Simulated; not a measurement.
# Be3N2 (P6_3/mmc): V_Be (site 1), q = 0, part 2 of 2

Wanted: the geometry of V_Be (site 1) at charge 0 in Be3N2 (P6_3/mmc), and the states that it brings. We take a cell of 120 host atoms with 1 Be taken out.

Plane-wave PAW DFT, PBEsol; relaxation and single points of a defect supercell.

So far: Starting point; Relaxing the atoms, PBEsol.

### Step 3. Single point on the relaxed structure

Level of this step: plane-wave PAW DFT, PBEsol; single point of a neutral defect supercell on the structure relaxed with PBEsol.

The relaxed structure is kept and the sampling changed to a 2×2×2 shifted mesh. This run also reports how far each state near the gap is spread, and the spin density at the nuclei.

The sampling is now a 2×2×2 shifted mesh.

q0_M2.point/input.yaml

```yaml
crystal:
  checkpoint: "../q0_M2.relax.run"
  host: checkpoint
basis:
  ecutwfc: 420
  xc_grid: 2
hamiltonian:
  xc: pbesol
kpoints:
  mp_grid: { grid: [2, 2, 2], shift: [0.5, 0.5, 0.5] }
magnetization:
  spin_polarized: true
  initial_magnetization: 2
  spin_locking: { lock_magnetization: hard }
scf:
  occupations: { method: fermi_dirac, width: 0.01 }
  max_iter: 60
output:
  forces: true
  eigenvalues: true
  charged_corrections:
    epsilon: [4.54, 4.54, 5.47]
    static_epsilon: [11.71, 11.71, 32.82]
    defect_position: [0.5, 0.666667, 0.578247]
  eigenstates: { localisation: true }
  populations: true
  efg: {}
  band_densities: [{ bands: [v1, v1] }, { bands: [c1, c1] }]
  write_density: true
  write_potential: true
  volumetric_format: npy
checkpoint:
  read: "../q0_M2.relax.run"
  write: "../q0_M2.point.run"
  compress: false
  write_wavefunctions: false
  write_every: 100000
```

Run with:

```sh
$ dft run input.yaml --threads 4 --pin off --max-ram 7536MiB --backend cpu --events-out ev --progress --plain --runs-dir out
```

Numbers of over 12 decimals in the logs are rounded to 6 here.

The program printed:

```text
[...]
crystal.checkpoint: the structure is that of <dir>, a `relax` run, at its step 14: its result, under pbesol at a charge of 0 e; 119 atoms read, 0 with a starting moment; crystal.structure_sha256 for this input is
[...]
Crystal: 119 atoms, lattice volume = 812.349 Å³
Basis set: ecut = 420 eV, 15933 PW (Γ), exchange–correlation on 144×144×144 points (8 copies of the dense FFT grid, shifted against one another)
Bands: 311, of which v1, the nominal top of the filled ones, is band 191 counted from 1 (190 counted from 0)
Symmetry: 1 space group operations
[...]
k-points: 4 of 8 (time reversal used)
[...]
Stability of the state it starts from, as read at its close in the collinear treatment: not read negative (Ritz values of 1 − χ₀K, real part plus size of imaginary part, from 1.0 to 1.4, by its mixing steps under no symmetry); [...]
Starting moments: Σ|m| = 2 μB on 119 of 119 sites; this step starts from the density that it was given
[...]
iter 1 solved again at ethr=1.36e-5 eV; its pass at ethr=3.10e-3 eV (dr2=5.18e-2 eV) is discarded
[...]
SCF iter   9: F=-24711.347127 eV  HF=-24711.347127 eV  |F-HF|=1.56e-10  |Δ(HF+E_count)|=   1.02e-9  Δρ=3.04e-7 (↑3.04e-7 ↓2.80e-7)  dr2=1.26e-9  dr2_m=2.99e-10  M=2.000 μB ∫|m|=2.148 μB  ethr=8.60e-12  ⟨swp⟩=6.0  Hψ=9668  notcnv=0
SCF 1 converged in 9 iterations: F = -24711.347127 eV  dr2 = 1.26e-9
[...]
SCF converged after 9 iterations
[...]
Magnetization: 2.0000 μB (192.0000 up, 190.0000 down)
Absolute magnetization: 2.1498 μB (∫|ρ↑−ρ↓|, with the PAW one-centre terms)
[...]
Per-site moments (μB) at R_I (Å): [(3.967665908116656e-5, 0.688890), (3.951661372286347e-5, 0.689000), (-4.900119738520403e-5, 0.688944), [... 116 left out ...]
Free energy (F): -24711.347127 eV
[...]
Internal energy: -24711.347092 eV  (E = F + TS)
E sigma→0 (E₀):  -24711.347109 eV
Entropy (-TS):   -0.000035 eV (-0.000 meV/atom)
Fermi energy:    7.687247 (↑ 9.729935, ↓ 7.590708) eV
[...]
--- Forces (eV/Å), atoms counted from 1 ---
  atom   1  Be     0.00438455    -0.00389877    -0.00761464
  atom   2  Be    -0.00282219    -0.00258723    -0.00585792
  [... 39 atoms left out ...]
  atom  42  Be     0.00001352     0.01903336     0.02234716
  [... 5 atoms left out ...]
  atom  48  Be     0.10557984    -0.03478846     0.04365277
  [... 5 atoms left out ...]
  atom  54  N      0.00110138    -0.00959594    -0.02378955
  [... 44 atoms left out ...]
  atom  99  Be     0.02812390     0.01189712     0.02333882
  atom 100  Be    -0.02760520     0.01245845     0.02198416
  [... 4 atoms left out ...]
  atom 105  Be    -0.10314718    -0.02977602     0.03454627
  atom 106  Be     0.00365803    -0.11717210     0.13620726
  [... 4 atoms left out ...]
  atom 111  N     -0.00386044    -0.00862051    -0.01688507
  atom 112  N     -0.00004545     0.00939485    -0.04538160
  [... 4 atoms left out ...]
  atom 117  N     -0.00349677     0.16752045    -0.08044519
  [... 2 atoms left out ...]
  max |Σ_I F_I| component: 9.91e-6 eV/Å
--- PAW observables at the nuclei: V_zz in 10²¹ V/m², potentials from the cell's mean, atoms counted from 1 ---
  [... 82 lines on atoms farther from the defect left out ...]
  atom  42  Be V_zz =    +0.407061   η = 0.4633   by run symmetry: allowed
            electrostatic potential = -243.582801 V   contact ρ = 235.620315 e/Å³   contact ρ_s (e/Å³): all electrons -0.005913, valence -0.005424
  [... 10 lines on atoms farther from the defect left out ...]
  atom  48  Be V_zz =    +0.557217   η = 0.4957   by run symmetry: allowed
[...]
atom  54  N  V_zz =    -1.243437   η = 0.4852   by run symmetry: allowed
[...]
atom  99  Be V_zz =    +0.409763   η = 0.4665   by run symmetry: allowed
[...]
atom 100  Be V_zz =    +0.406562   η = 0.4605   by run symmetry: allowed
[...]
atom 105  Be V_zz =    +0.580692   η = 0.4775   by run symmetry: allowed
[...]
atom 106  Be V_zz =    +0.343644   η = 0.1922   by run symmetry: allowed
[...]
atom 111  N  V_zz =    -1.230826   η = 0.4610   by run symmetry: allowed
[...]
atom 112  N  V_zz =    -1.324395   η = 0.5745   by run symmetry: allowed
[...]
atom 117  N  V_zz =    +3.837156   η = 0.5293   by run symmetry: allowed
[...]
--- Band table (eV; the first three rows and the last of 8) ---
[...]
[... further k-points left out ...]
--- Löwdin populations: 119 sites ---
  site symbol       q [e]    m [muB]
     0     Be      0.5213    -0.0004
     1     Be      0.5213    -0.0004
  [... 39 atoms left out ...]
    41     Be      0.5222    -0.0008
  [... 5 atoms left out ...]
    47     Be      0.5083    -0.0051
  [... 5 atoms left out ...]
    53      N      6.7846     0.0317
  [... 44 atoms left out ...]
    98     Be      0.5220    -0.0009
    99     Be      0.5220    -0.0009
  [... 4 atoms left out ...]
   104     Be      0.5084    -0.0050
   105     Be      0.5099    -0.0042
  [... 4 atoms left out ...]
   110      N      6.7843     0.0317
   111      N      6.7813     0.0374
  [... 4 atoms left out ...]
   116      N      6.6164     0.4564
  [... 2 atoms left out ...]
  spilling = 0.048486 (of n_electrons = 382.000000)
--- Band densities, each state counted as filled ---
  window                                       electrons  max residual (eV)  cut levels
  bands: [v1, v1]                    1.000000 + 1.000000             7.3e-5           0
  bands: [c1, c1]                    1.000000 + 1.000000             1.1e-4           0
```

Elapsed: 5.2 min, on 4 threads of Arm Neoverse V1, shared host; peak memory 5.2 GiB; 20 min of CPU time.

Under PBEsol at a 2×2×2 shifted mesh the largest force component on this structure is 0.17 eV/Å, so it isn't at rest in these settings.

From eigenstates.tsv, first k-point; energies on the run's zero. The participation number counts the atoms that a state is spread over, of 119; bands count from 0.

```
spin  band  energy (eV)  occupation  participation  largest share on  share
down   184        7.120        1.00           62.9               N25   0.03
down   185        7.131        1.00           52.8               N87   0.05
down   186        7.205        1.00           42.4              N117   0.08
down   187        7.288        1.00           55.1              N114   0.04
down   188        7.371        1.00           38.8              N117   0.10
down   189        7.390        1.00           43.1              N117   0.09
down   190        7.671        0.00            9.8              N117   0.29
down   191        7.721        0.00           38.6              N117   0.10
down   192       12.185        0.00          102.4              Be99   0.02
down   193       12.272        0.00           85.7              Be46   0.03
down   194       12.293        0.00           75.7              Be13   0.03
  up   186        7.116        1.00           54.7              N117   0.06
  up   187        7.219        1.00           52.4              N114   0.04
  up   188        7.280        1.00           51.0              N117   0.05
  up   189        7.306        1.00           49.2              N117   0.07
  up   190        7.364        1.00           36.1              N117   0.11
  up   191        7.603        1.00           60.7              N117   0.04
  up   192       12.178        0.00          102.6              Be99   0.02
  up   193       12.264        0.00           86.2              Be46   0.03
  up   194       12.286        0.00           75.8              Be78   0.03
  up   195       12.798        0.00           87.8              Be17   0.03
  up   196       12.824        0.00           72.5              Be18   0.03
```

Under PBEsol at the first k-point of a 2×2×2 shifted mesh, the highest filled state is spin up, spread over 61 of 119 atoms, and the lowest empty one, 0.07 eV above it, is spin down, spread over 10 of 119 atoms.

Löwdin populations of the atoms near the centre, and their excess over far atoms of the same element, which can also hold differences between inequivalent host sites (the log counts sites from 0):

```
 atom  distance from the centre (Å)  electrons  excess
 N117                          1.79      6.616  -0.200
 N112                          1.86      6.781  -0.035
  N54                          1.87      6.785  -0.032
 N111                          1.87      6.784  -0.032
Be106                          1.95      0.510  -0.010
 Be48                          2.01      0.508  -0.012
Be105                          2.01      0.508  -0.011
 Be42                          2.04      0.522   0.002
```

The largest moments in the atoms' spheres: N117 0.27, N59 0.08, N30 0.08, N119 0.06, N89 0.06, N60 0.05 μB.

Isotropic hyperfine couplings from the contact spin densities (Fermi contact term with core polarisation, no dipolar part), the largest:

```
 atom  isotope  distance from the centre (Å)  contact spin density (e/Å³)  A (MHz)
 N117      14N                          1.79                        0.109      2.6
  N59      14N                          3.25                       0.0614      1.5
 Be96      9Be                          3.40                      -0.0305      1.4
  N30      14N                          3.25                       0.0585      1.4
 N119      14N                          3.24                       0.0485      1.2
Be105      9Be                          2.01                      -0.0243      1.1
 Be48      9Be                          2.01                      -0.0240      1.1
  N89      14N                          3.24                       0.0466      1.1
 Be17      9Be                          3.71                      -0.0173      0.8
  N60      14N                          3.27                       0.0313      0.8
```

Spin density in the ac plane at fractional y = 0.667, through the centre, with atoms of Be and N within 0.45 Å of it.

Values in e/Å³, 13 rows by 16 columns, each cell a mean:
```
0.00 0.00 0.00 0.00 0.00 0.01 0.00 0.00 0.00 0.00 0.00 0.00 0.00 0.00 0.00 0.00
0.00 0.00 0.00 0.00 0.00 0.00 0.00 0.00 0.00 0.00 0.00 0.00 0.00 0.00 0.00 0.00
0.01 0.01 0.00 0.00 0.00 0.00 0.02 0.11 0.14 0.04 0.00 0.00 0.00 0.00 0.00 0.02
0.02 0.01 0.00 0.00 0.00 0.00 0.03 0.11 0.10 0.03 0.00 0.00 0.00 0.00 0.01 0.03
0.00 0.00 0.00 0.00 0.00 0.00 0.00 0.00 0.00 0.00 0.00 0.00 0.00 0.00 0.00 0.00
0.00 0.00 0.00 0.00 0.00 0.01 0.00 0.00 0.00 0.00 0.00 0.00 0.00 0.00 0.00 0.00
0.00 0.00 0.00 0.00 0.02 0.02 0.01 0.00 0.00 0.00 0.00 0.00 0.01 0.01 0.01 0.00
0.00 0.00 0.00 0.00 0.00 0.00 0.00 0.00 0.00 0.00 0.00 0.00 0.00 0.00 0.00 0.00
0.00 0.00 0.00 0.00 0.00 0.00 0.00 0.00 0.00 0.00 0.00 0.00 0.00 0.00 0.00 0.00
0.00 0.01 0.01 0.02 0.00 0.00 0.00 0.00 0.00 0.01 0.02 0.02 0.00 0.00 0.00 0.00
0.00 0.00 0.00 0.00 0.00 0.00 0.00 0.00 0.00 0.00 0.00 0.00 0.00 0.00 0.00 0.00
0.00 0.00 0.00 0.00 0.00 0.00 0.00 0.00 0.00 0.00 0.00 0.00 0.00 0.00 0.00 0.00
0.00 0.00 0.00 0.00 0.01 0.01 0.01 0.00 0.00 0.00 0.00 0.00 0.00 0.01 0.00 0.00
```
Columns run along a (9.8 Å), rows up along c (9.7 Å). Atoms in or near the plane, at fractional coordinates: Be at (0.17, 0.08), Be at (0.00, 0.58), Be at (0.00, 0.92), Be at (0.17, 0.42), Be at (0.33, 0.25), Be at (0.34, 0.71), N at (0.33, 0.01), N at (0.32, 0.51), N at (0.16, 0.25), N at (0.00, 0.75), Be at (0.67, 0.08), Be at (0.50, 0.93), Be at (0.65, 0.43), Be at (0.83, 0.27) and more.

Electrostatic potential energy in the ac plane at fractional y = 0.667, through the centre, with atoms of Be and N within 0.45 Å of it. With pseudopotentials it is smooth inside the atoms' cores, unlike the true potential.

Ten even steps from '_' (-47 eV) to '@' (12 eV), each cell a mean:
```
==**%%@@@@@@@@%%==..--####==--**%%@@@@@@@@##::__::####++
__--##@@@@@@@@@@@@%%@@%%**::__==##@@@@@@@@@@##**##%%**::
--++%%@@@@@@@@@@@@@@@@@@##++==**%%@@@@@@@@@@@@@@@@@@##==
##%%@@@@@@@@@@@@@@@@@@@@@@%%##%%@@@@@@@@@@@@%%%%%%@@%%%%
--**@@@@@@@@@@@@@@%%@@@@##--::++@@@@@@@@@@%%++--++%%%%++
__--%%@@@@@@@@@@##++**##++____--%%@@@@@@@@##--__--##++__
..==%%@@@@@@@@%%==..::**##--::**@@@@@@@@@@%%++--++%%**::
**%%@@@@@@@@@@%%++::--##@@@@%%@@@@@@@@@@@@@@%%%%%%@@%%##
++##@@@@@@@@@@@@%%####%%@@@@@@@@@@@@@@@@@@@@@@@@@@@@%%**
..==%%@@@@@@@@@@%%%%@@@@@@@@@@@@@@@@@@@@@@@@@@@@@@%%**::
::++%%@@@@@@@@%%==::++@@@@@@@@@@@@@@@@@@@@@@##++**%%**--
**##%%%%%%%%%%**____::%%@@@@@@@@@@%%##%%%%%%::__..**%%##
@@@@%%**====####--..==%%@@@@@@@@%%==--==##%%--__..**@@@@
@@@@%%==....++%%%%%%%%@@@@@@@@@@##--__--##%%##**##@@@@@@
@@@@%%**--==##@@@@@@@@@@@@@@@@@@%%**==++%%@@@@@@@@@@@@@@
@@@@@@%%####%%@@@@%%@@@@@@@@@@@@@@%%##%%@@@@%%####%%@@@@
@@@@@@##--==##%%##++**%%@@@@@@@@@@**----####==::==##@@@@
@@@@%%==____++##==..--##@@@@@@@@%%--____==##--..--##@@@@
@@@@@@++....**##==::==##@@@@@@@@@@**..::**%%**++**%%@@@@
@@@@@@%%####%%%%##**##%%@@@@@@@@@@%%####%%@@@@%%@@@@@@@@
@@@@@@##++++##@@@@@@@@@@@@@@@@@@@@##++++##@@@@@@@@@@@@@@
@@@@%%++..::++%%@@%%@@@@@@@@@@@@%%++....++%%@@@@@@@@@@@@
@@@@%%++::::**%%++::==%%@@@@@@@@%%**::--**%%**++**@@@@@@
%%%%%%%%####%%##..__..**%%%%%%%%%%%%####%%##::__..##@@%%
```
Columns run along a (9.8 Å; values clipped at the 3rd and 97th percentile), rows up along c (9.7 Å). Atoms in or near the plane, at fractional coordinates: Be at (0.17, 0.08), Be at (0.00, 0.58), Be at (0.00, 0.92), Be at (0.17, 0.42), Be at (0.33, 0.25), Be at (0.34, 0.71), N at (0.33, 0.01), N at (0.32, 0.51), N at (0.16, 0.25), N at (0.00, 0.75), Be at (0.67, 0.08), Be at (0.50, 0.93), Be at (0.65, 0.43), Be at (0.83, 0.27) and more.

Valence density in the ac plane at fractional y = 0.667, through the centre, with atoms of Be and N within 0.45 Å of it. It is the smooth field of the valence electrons, not physical close to the nuclei.

Values in e/Å³, 13 rows by 16 columns, each cell a mean:
```
0.2 0.2 0.1 0.2 0.9 1.8 0.9 0.2 0.2 0.2 0.1 0.2 1.2 2.4 1.1 0.3
0.4 0.2 0.1 0.1 0.2 0.2 0.2 0.4 0.5 0.2 0.1 0.1 0.2 0.3 0.3 0.3
2.1 0.5 0.1 0.1 0.2 0.2 0.4 2.0 2.5 0.6 0.1 0.1 0.2 0.1 0.5 1.7
2.6 0.7 0.1 0.1 0.2 0.1 0.5 1.9 2.2 0.6 0.1 0.1 0.2 0.2 0.5 2.1
0.5 0.2 0.1 0.1 0.2 0.3 0.2 0.2 0.2 0.1 0.1 0.1 0.1 0.2 0.2 0.5
0.2 0.2 0.1 0.2 1.0 1.7 0.6 0.1 0.1 0.1 0.1 0.2 0.6 1.2 0.7 0.2
0.2 0.2 0.2 0.4 1.9 3.0 1.1 0.2 0.1 0.2 0.2 0.3 1.5 3.3 1.6 0.3
0.1 0.2 0.2 0.3 0.5 0.6 0.3 0.1 0.1 0.2 0.2 0.2 0.5 1.0 0.5 0.1
0.1 0.3 1.0 0.7 0.3 0.2 0.2 0.1 0.1 0.4 1.1 0.8 0.3 0.2 0.2 0.1
0.1 0.9 3.1 2.4 0.6 0.1 0.2 0.1 0.1 0.9 3.1 2.4 0.6 0.1 0.2 0.1
0.1 0.4 1.4 1.1 0.3 0.2 0.2 0.1 0.1 0.4 1.2 0.9 0.3 0.1 0.1 0.1
0.1 0.2 0.2 0.3 0.4 0.6 0.3 0.1 0.1 0.2 0.2 0.2 0.3 0.4 0.2 0.1
0.2 0.2 0.2 0.3 1.6 3.1 1.4 0.3 0.2 0.2 0.2 0.3 1.4 2.6 1.2 0.2
```
Columns run along a (9.8 Å), rows up along c (9.7 Å). Atoms in or near the plane, at fractional coordinates: Be at (0.17, 0.08), Be at (0.00, 0.58), Be at (0.00, 0.92), Be at (0.17, 0.42), Be at (0.33, 0.25), Be at (0.34, 0.71), N at (0.33, 0.01), N at (0.32, 0.51), N at (0.16, 0.25), N at (0.00, 0.75), Be at (0.67, 0.08), Be at (0.50, 0.93), Be at (0.65, 0.43), Be at (0.83, 0.27) and more.

From the caveats of place-levels on the PBEsol run of this state at a 2×2×2 shifted mesh, each cut to its opening words:

- charge 0 (2 μB): its displacements don't fall off away from the defect: farther atoms stand 0.034 Å off the host's places
- charge 0 (2 μB): its moments are held at its close (magnetization.spin_locking), by a field of 0.019 eV a Bohr magneton, and its energy and levels are of the state that this [...]

### Step 4. Outcome

- charge: 0
- total moment: 2.00 μB, locked in the input
- energy over the lowest state of this charge, uncorrected: 0.03 eV
- energy gained in the first finished relaxation of this state as set up: 3.85 eV, from the randomly displaced start
- largest displacement from the ideal sites: 0.48 Å
- atoms nearest to the centre: N 1.79, N 1.86, N 1.87, N 1.87, Be 1.95, Be 2.01, Be 2.01, Be 2.04, Be 2.05, Be 2.05 Å
- highest filled state at the first k-point: spin up, spread over 61 of 119 atoms
- lowest empty state at the first k-point: 0.07 eV above it, spin down, spread over 10 of 119 atoms
- largest moment in an atom's sphere: 0.27 μB on N117

In words: At charge 0 the cell relaxes by 3.85 eV from its start (a figure that depends in part on that start) in its first finished relaxation; after the last one (PBEsol) atoms stand up to 0.48 Å from the ideal sites; at the first k-point the highest filled state is spread over 61 of 119 atoms and the lowest empty one lies 0.07 eV above it. place-levels (PBEsol) holds charge 0 at 0 μB (lowest) and 2 μB (0.03 eV over the lowest), and puts (+1/0) at -0.01 eV (with band filling) (no change of the lowest state) and (0/−1) at -0.01 eV (no change of the lowest state) above the valence top, with a gap of 3.25 eV. Another run of this charge, with another spin or start, lies 0.03 eV lower under PBEsol at a 2×2×2 shifted mesh, a margin that sampling or further relaxation can turn. The energy fell by 3.853 eV from the randomly displaced start; against the sites as typed, Be106 ends farthest off, by 0.48 Å, once the mean shift is taken out. Under PBEsol the spin or a carrier reads as spread out; as far as it is, those hyperfine couplings shrink as the cell grows and aren't those of a centre alone. Keep in mind: PBEsol makes the gap too small and tends to spread out bound carriers; force components of up to 0.17 eV/Å remain in a run at the final settings.

[Logs are printed without paths, hosts, clocks, repeated set-up lines and the standing remarks that a program may print on its own settings, such as how far it seeks lower states.]

[Hosts, paths, dates, database ids (printed as entryN), source tags and the programs' standing remarks are cut or masked in the printed files.]

[A defect's name tells the site on which it was built; relaxed atoms can leave that site.]

[For some hosts the program warned that the k-mesh of the response run may be too coarse for force constants and the static dielectric constant; such warnings are not shown here.]
